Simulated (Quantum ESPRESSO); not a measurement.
# TePb (Fm-3m): phonons against volume, part 2 of 8

Which modes of TePb drive its thermal expansion?

Quantum ESPRESSO 7.5; DFT PBE, scalar-relativistic, plane waves, GBRV ultrasoft pseudopotentials.

So far. Step 2 (A first coarse run): The start is under 2.0 GPa at this level and looks like an insulator or semiconductor on this mesh.

## (3) Relaxation

Phonons are second derivatives about a minimum, so cell and atoms are relaxed first, inside the symmetry of the start.

Input file relax.in:

```
&control
   calculation = 'vc-relax'
   prefix = 'x'
   outdir = './tmp'
   pseudo_dir = './pseudo'
   tprnfor = .true.
   tstress = .true.
   forc_conv_thr = 2.0d-05
   etot_conv_thr = 1.0d-07
   nstep = 40
/
&system
   ibrav = 0
   nat = 2
   ntyp = 2
   ecutwfc = 40.0
   ecutrho = 240.0
   occupations = 'fixed'
   nbnd = 12
/
&electrons
   conv_thr = 1.0d-11
   mixing_beta = 0.7
   electron_maxstep = 100
/
&ions
/
&cell
   press_conv_thr = 0.1
/
ATOMIC_SPECIES
 Te    127.6000  Te.upf
 Pb    207.2000  Pb.upf
CELL_PARAMETERS angstrom
     0.000000000    3.231000000    3.231000000
     3.231000000    0.000000000    3.231000000
     3.231000000    3.231000000    0.000000000
ATOMIC_POSITIONS crystal
 Te     0.500000000   0.500000000   0.500000000
 Pb     0.000000000   0.000000000   0.000000000
K_POINTS automatic
 8 8 8 0 0 0
```

Command:

```sh
$ OMP_NUM_THREADS=1 mpirun -n 8 pw.x -nk 8 -in relax.in > relax.out
```

What it wrote:

```text
[banner, memory and clock lines left out]
Program PWSCF v.7.5

     Message from routine setup:
     using ibrav=0 with symmetry is DISCOURAGED, use correct ibrav instead

     G-vector sticks info

     bravais-lattice index     =            0
     lattice parameter (alat)  =       8.6348  a.u.
     unit-cell volume          =     455.2369 (a.u.)^3
     number of atoms/cell      =            2
     number of atomic types    =            2
     number of electrons       =        20.00
     number of Kohn-Sham states=           12
     kinetic-energy cutoff     =      40.0000  Ry
     charge density cutoff     =     240.0000  Ry
     scf convergence threshold =      1.0E-11
     mixing beta               =       0.7000
     number of iterations used =            8  plain     mixing
     energy convergence thresh.=      1.0E-07
     force convergence thresh. =      2.0E-05
     press convergence thresh. =      1.0E-01
     Exchange-correlation= SLA  PW   PBE  PBE
                           (   1   4   3   4   0   0   0)
     nstep                     =           40

     celldm(1)=   8.634771  celldm(2)=   0.000000  celldm(3)=   0.000000
     celldm(4)=   0.000000  celldm(5)=   0.000000  celldm(6)=   0.000000

     crystal axes: (cart. coord. in units of alat)
               a(1) = (   0.000000   0.707107   0.707107 )
               a(2) = (   0.707107   0.000000   0.707107 )
               a(3) = (   0.707107   0.707107   0.000000 )

     reciprocal axes: (cart. coord. in units 2 pi/alat)
               b(1) = ( -0.707107  0.707107  0.707107 )
               b(2) = (  0.707107 -0.707107  0.707107 )
               b(3) = (  0.707107  0.707107 -0.707107 )

     PseudoPot. # 1 for Te read from file:
     ./pseudo/Te.upf
     Pseudo is Ultrasoft + core correction, Zval =  6.0
     Using radial grid of  891 points,  5 beta functions with:
                l(1) =   0
                l(2) =   0
                l(3) =   1
                l(4) =   1
                l(5) =   2
     Q(r) pseudized with  6 coefficients,  rinner =    1.800   1.800   1.800
                                                       1.800   1.800

     PseudoPot. # 2 for Pb read from file:
     ./pseudo/Pb.upf
     Pseudo is Ultrasoft + core correction, Zval = 14.0
     Using radial grid of  899 points,  6 beta functions with:
                l(1) =   0
                l(2) =   0
                l(3) =   1
                l(4) =   1
                l(5) =   2
                l(6) =   2
     Q(r) pseudized with  6 coefficients,  rinner =    1.000   1.000   1.000
                                                       1.000   1.000

     atomic species   valence    mass     pseudopotential
     Te                6.00   127.60000     Te( 1.00)
     Pb               14.00   207.20000     Pb( 1.00)

     48 Sym. Ops., with inversion, found

   Cartesian axes

     site n.     atom                  positions (alat units)
         1        Te     tau(   1) = (   0.7071068   0.7071068   0.7071068  )
         2        Pb     tau(   2) = (   0.0000000   0.0000000   0.0000000  )

     number of k points=    29
                       cart. coord. in units 2pi/alat
        k(    1) = (   0.0000000   0.0000000   0.0000000), wk =   0.0039062
        k(    2) = (   0.0883883   0.0883883  -0.0883883), wk =   0.0312500
        k(    3) = (   0.1767767   0.1767767  -0.1767767), wk =   0.0312500
        k(    4) = (   0.2651650   0.2651650  -0.2651650), wk =   0.0312500
        k(    5) = (  -0.3535534  -0.3535534   0.3535534), wk =   0.0156250
        k(    6) = (   0.1767767   0.0000000   0.0000000), wk =   0.0234375
        k(    7) = (   0.2651650   0.0883883  -0.0883883), wk =   0.0937500
        k(    8) = (   0.3535534   0.1767767  -0.1767767), wk =   0.0937500
        k(    9) = (  -0.2651650  -0.4419417   0.4419417), wk =   0.0937500
        k(   10) = (  -0.1767767  -0.3535534   0.3535534), wk =   0.0937500
        k(   11) = (  -0.0883883  -0.2651650   0.2651650), wk =   0.0937500
        k(   12) = (   0.0000000  -0.1767767   0.1767767), wk =   0.0468750
        k(   13) = (   0.3535534   0.0000000   0.0000000), wk =   0.0234375
        k(   14) = (   0.4419417   0.0883883  -0.0883883), wk =   0.0937500
        k(   15) = (  -0.1767767  -0.5303301   0.5303301), wk =   0.0937500
        k(   16) = (  -0.0883883  -0.4419417   0.4419417), wk =   0.0937500
[...]
Dense  grid:    28571 G-vectors     FFT dimensions: (  45,  45,  45)

     Smooth grid:    15593 G-vectors     FFT dimensions: (  36,  36,  36)

     Check: negative core charge=   -0.000002

     Initial potential from superposition of free atoms

     starting charge      19.9974, renormalised to      20.0000

     negative rho (up, down):  1.625E-02 0.000E+00
     Starting wfcs are   13 randomized atomic wfcs

     per-process dynamical memory:    27.8 Mb

     Self-consistent Calculation

     iteration #  1     ecut=    40.00 Ry     beta= 0.70
     Davidson diagonalization with overlap
     ethr =  1.00E-02,  avg # of iterations =  2.2

     Threshold (ethr) on eigenvalues was too large:
     Diagonalizing with lowered threshold

     Davidson diagonalization with overlap
     ethr =  1.78E-04,  avg # of iterations =  2.6

     negative rho (up, down):  1.554E-02 0.000E+00

     total energy              =    -190.70216559 Ry
     estimated scf accuracy    <       0.03453808 Ry

     iteration #  2     ecut=    40.00 Ry     beta= 0.70
     Davidson diagonalization with overlap
     ethr =  1.73E-04,  avg # of iterations =  2.6

     negative rho (up, down):  1.588E-02 0.000E+00

     total energy              =    -190.71176373 Ry
     estimated scf accuracy    <       0.01466897 Ry

     iteration #  3     ecut=    40.00 Ry     beta= 0.70
     Davidson diagonalization with overlap
     ethr =  7.33E-05,  avg # of iterations =  2.2

     negative rho (up, down):  1.586E-02 0.000E+00

     total energy              =    -190.71493242 Ry
     estimated scf accuracy    <       0.00015217 Ry

     iteration #  4     ecut=    40.00 Ry     beta= 0.70
     Davidson diagonalization with overlap
     ethr =  7.61E-07,  avg # of iterations =  7.6

     negative rho (up, down):  1.591E-02 0.000E+00

     total energy              =    -190.71502127 Ry
     estimated scf accuracy    <       0.00006225 Ry

     iteration #  5     ecut=    40.00 Ry     beta= 0.70
     Davidson diagonalization with overlap
     ethr =  3.11E-07,  avg # of iterations =  3.8

     negative rho (up, down):  1.601E-02 0.000E+00

     total energy              =    -190.71503870 Ry
     estimated scf accuracy    <       0.00000506 Ry

[...]
2        Pb     tau(   2) = (   0.0000000  -0.0000000  -0.0000000  )

     number of k points=    29
                       cart. coord. in units 2pi/alat
[...]
k(   22) = (   0.3481092   0.1740546  -0.0000000), wk =   0.0937500
        k(   23) = (  -0.2610819  -0.4351365   0.6091912), wk =   0.1875000
        k(   24) = (  -0.1740546  -0.3481092   0.5221638), wk =   0.0937500
        k(   25) = (  -0.1740546  -0.5221638   0.6962185), wk =   0.0937500
        k(   26) = (  -0.0870273  -0.4351365   0.6091912), wk =   0.1875000
        k(   27) = (   0.0000000  -0.3481092   0.5221638), wk =   0.0937500
        k(   28) = (  -0.6962185   0.1740546   0.0000000), wk =   0.0468750
        k(   29) = (  -0.6962185   0.3481092  -0.0000000), wk =   0.0234375

     Dense  grid:    29939 G-vectors     FFT dimensions: (  45,  45,  45)

     Smooth grid:    16361 G-vectors     FFT dimensions: (  36,  36,  36)

     Check: negative core charge=   -0.000002

     Initial potential from superposition of free atoms

     starting charge      19.9974, renormalised to      20.0000

[...]
Starting wfcs are   13 randomized atomic wfcs

     per-process dynamical memory:    38.9 Mb

     Self-consistent Calculation

[...]
c_bands:  1 eigenvalues not converged
[...]
total energy              =    -190.71646171 Ry
[...]
iteration #  8     ecut=    40.00 Ry     beta= 0.70
     Davidson diagonalization with overlap
     ethr =  8.83E-10,  avg # of iterations =  5.6

[...]
total energy              =    -190.71646180 Ry
     estimated scf accuracy    <       0.00000002 Ry

     iteration #  9     ecut=    40.00 Ry     beta= 0.70
     Davidson diagonalization with overlap
     ethr =  7.73E-11,  avg # of iterations =  6.4

[...]
total energy              =    -190.71646181 Ry
     estimated scf accuracy    <          1.7E-10 Ry

     iteration # 10     ecut=    40.00 Ry     beta= 0.70
     Davidson diagonalization with overlap
     c_bands:  1 eigenvalues not converged
     c_bands:  1 eigenvalues not converged
     ethr =  8.52E-13,  avg # of iterations = 14.0

     negative rho (up, down):  1.605E-02 0.000E+00

     total energy              =    -190.71646181 Ry
     estimated scf accuracy    <          1.8E-10 Ry

     iteration # 11     ecut=    40.00 Ry     beta= 0.70
     Davidson diagonalization with overlap
     ethr =  8.52E-13,  avg # of iterations =  6.8

     negative rho (up, down):  1.605E-02 0.000E+00

     total energy              =    -190.71646181 Ry
     estimated scf accuracy    <          3.2E-10 Ry

     iteration # 12     ecut=    40.00 Ry     beta= 0.70
     Davidson diagonalization with overlap
     ethr =  8.52E-13,  avg # of iterations =  2.0

     negative rho (up, down):  1.605E-02 0.000E+00

     total energy              =    -190.71646181 Ry
     estimated scf accuracy    <          2.7E-11 Ry

     iteration # 13     ecut=    40.00 Ry     beta= 0.70
     Davidson diagonalization with overlap
     ethr =  1.35E-13,  avg # of iterations =  4.9

     negative rho (up, down):  1.605E-02 0.000E+00

     total energy              =    -190.71646181 Ry
     estimated scf accuracy    <          2.5E-13 Ry

     iteration # 14     ecut=    40.00 Ry     beta= 0.70
     Davidson diagonalization with overlap
     ethr =  1.00E-13,  avg # of iterations =  1.0

     negative rho (up, down):  1.605E-02 0.000E+00

     total energy              =    -190.71646181 Ry
     estimated scf accuracy    <          1.6E-12 Ry

     iteration # 15     ecut=    40.00 Ry     beta= 0.70
     Davidson diagonalization with overlap
     ethr =  1.00E-13,  avg # of iterations =  1.0

     negative rho (up, down):  1.605E-02 0.000E+00

     End of self-consistent calculation

          k = 0.0000 0.0000 0.0000 (  2085 PWs)   bands (ev):

[...]
k = 0.1741 0.1741-0.1741 (  2033 PWs)   bands (ev):

[...]
k = 0.2611 0.2611-0.2611 (  2030 PWs)   bands (ev):

[...]
k = 0.1741 0.0000-0.0000 (  2029 PWs)   bands (ev):

[...]
k = 0.2611 0.0870-0.0870 (  2031 PWs)   bands (ev):

[...]
k = 0.3481 0.1741-0.1741 (  2036 PWs)   bands (ev):

[...]
k = 0.0000-0.1741 0.1741 (  2027 PWs)   bands (ev):

[...]
k = 0.3481 0.0000-0.0000 (  2020 PWs)   bands (ev):

[...]
k = 0.4351 0.0870-0.0870 (  2035 PWs)   bands (ev):

[...]
k =-0.1741-0.5222 0.5222 (  2044 PWs)   bands (ev):

[...]
k =-0.0870-0.4351 0.4351 (  2041 PWs)   bands (ev):

[...]
k = 0.0000-0.3481 0.3481 (  2029 PWs)   bands (ev):

[...]
k = 0.5222-0.0000 0.0000 (  2048 PWs)   bands (ev):

[...]
k =-0.0870-0.6092 0.6092 (  2047 PWs)   bands (ev):

[...]
k = 0.0000-0.5222 0.5222 (  2045 PWs)   bands (ev):

[...]
k =-0.6962-0.0000 0.0000 (  2044 PWs)   bands (ev):

[...]
k = 0.3481 0.1741-0.0000 (  2036 PWs)   bands (ev):

    -9.8783  -9.8630  -9.8586  -9.8477  -9.8462  -4.0727  -0.4024   4.5778
     5.5231   5.8737   8.9635   9.5268

          k =-0.2611-0.4351 0.6092 (  2041 PWs)   bands (ev):

    -9.8825  -9.8659  -9.8554  -9.8461  -9.8430  -3.6276  -0.9989   4.2495
     4.8764   6.1839   8.5597   9.8222

          k =-0.1741-0.3481 0.5222 (  2026 PWs)   bands (ev):

    -9.8839  -9.8675  -9.8523  -9.8477  -9.8412  -3.3689  -1.3235   4.2803
     4.4632   6.4140   8.1916  10.3081

          k =-0.1741-0.5222 0.6962 (  2051 PWs)   bands (ev):

    -9.8950  -9.8607  -9.8590  -9.8423  -9.8399  -3.5241  -0.7383   3.7207
     4.1219   5.2951  10.0294  10.9448

          k =-0.0870-0.4351 0.6092 (  2041 PWs)   bands (ev):

    -9.8944  -9.8621  -9.8561  -9.8458  -9.8382  -3.2666  -1.0473   3.3358
     3.9265   5.9274   9.0891  11.2989

          k = 0.0000-0.3481 0.5222 (  2040 PWs)   bands (ev):

    -9.8889  -9.8650  -9.8512  -9.8498  -9.8400  -3.3162  -1.1440   3.5123
     4.2020   6.4225   8.3851  10.8292

          k =-0.6962 0.1741 0.0000 (  2044 PWs)   bands (ev):

    -9.9032  -9.8616  -9.8570  -9.8410  -9.8365  -3.2636  -0.7531   2.8427
     3.9516   5.1309  10.4085  10.8291

          k =-0.6962 0.3481-0.0000 (  2048 PWs)   bands (ev):

    -9.8954  -9.8624  -9.8515  -9.8515  -9.8365  -3.1865  -1.0356   3.3358
     3.3358   6.5097   8.5089  11.9790

     highest occupied, lowest unoccupied level (ev):     6.7989    7.6019

!    total energy              =    -190.71646181 Ry
     estimated scf accuracy    <          3.1E-14 Ry

     The total energy is the sum of the following terms:
     one-electron contribution =     -48.32103125 Ry
     hartree contribution      =      35.92496281 Ry
     xc contribution           =     -77.79433303 Ry
     ewald contribution        =    -100.52606035 Ry

     convergence has been achieved in  15 iterations

     negative rho (up, down):  1.605E-02 0.000E+00

     Forces acting on atoms (cartesian axes, Ry/au):

     atom    1 type  1   force =    -0.00000000    0.00000000   -0.00000000
     atom    2 type  2   force =     0.00000000   -0.00000000    0.00000000

     Total force =     0.000000     Total SCF correction =     0.000000

     Computing stress (Cartesian axis) and pressure

     negative rho (up, down):  1.605E-02 0.000E+00
          total   stress  (Ry/bohr**3)                   (kbar)     P=       -0.08
  -0.00000051   0.00000000   0.00000000           -0.08        0.00        0.00
   0.00000000  -0.00000051   0.00000000            0.00       -0.08        0.00
   0.00000000   0.00000000  -0.00000051            0.00        0.00       -0.08

     XML data file, charge density, pseudopotentials, collected wavefunctions
```

The job ended after 22 s (8 MPI ranks of Arm Neoverse V2, shared host).

The steps of the relaxation:

```csv
step,energy less that of the first step (eV),largest force (eV/Å),volume (Å³)
1,0.0000,0.0000,67.46
2,-0.0076,0.0000,68.15
3,-0.0136,0.0000,68.91
4,-0.0185,0.0000,70.07
5,-0.0192,0.0000,70.65
6,-0.0192,0.0000,70.67
7,-0.0193,0.0000,70.67
```

```csv
"conventional cell, symmetrised",before,after,change
a (Å),6.462,6.563,+1.6 %
b (Å),6.462,6.563,+1.6 %
c (Å),6.462,6.563,+1.6 %
volume (Å³/atom),33.73,35.34,+4.8 %
```

Final coordinates:

```xyz
2
Lattice="0.0000 3.2815 3.2815 3.2815 0.0000 3.2815 3.2815 3.2815 0.0000" Properties=species:S:1:pos:R:3 pbc="T T T"
Te    3.2815    3.2815    3.2815
Pb    0.0000    0.0000    0.0000
```

Numbers from this step:

| Quantity | Value |
| --- | --- |
| volume per atom | 35.34 Å³ |
| pressure | -0.008 GPa |
| gap on the k-mesh | 0.8030 eV |

After the last step pw.x solved the final cell once more on a basis chosen for it, which moves the energy without moving the atoms.

(Continued in part 3 of 8.)

[Logs are printed without paths, hosts, clocks, repeated set-up lines and the standing remarks that a program may print on its own settings, such as how far it seeks lower states.]

[Hosts, paths, dates, database ids (printed as entryN), source tags and the programs' standing remarks are cut or masked in the printed files.]

[A step with changed settings may run another functional than the one named; its input shows which.]

[Pressures of single members of a volume series are the stress at the run's cutoff; with an incomplete basis they can lie off −dE/dV of the same runs, and they are not shown converged.]
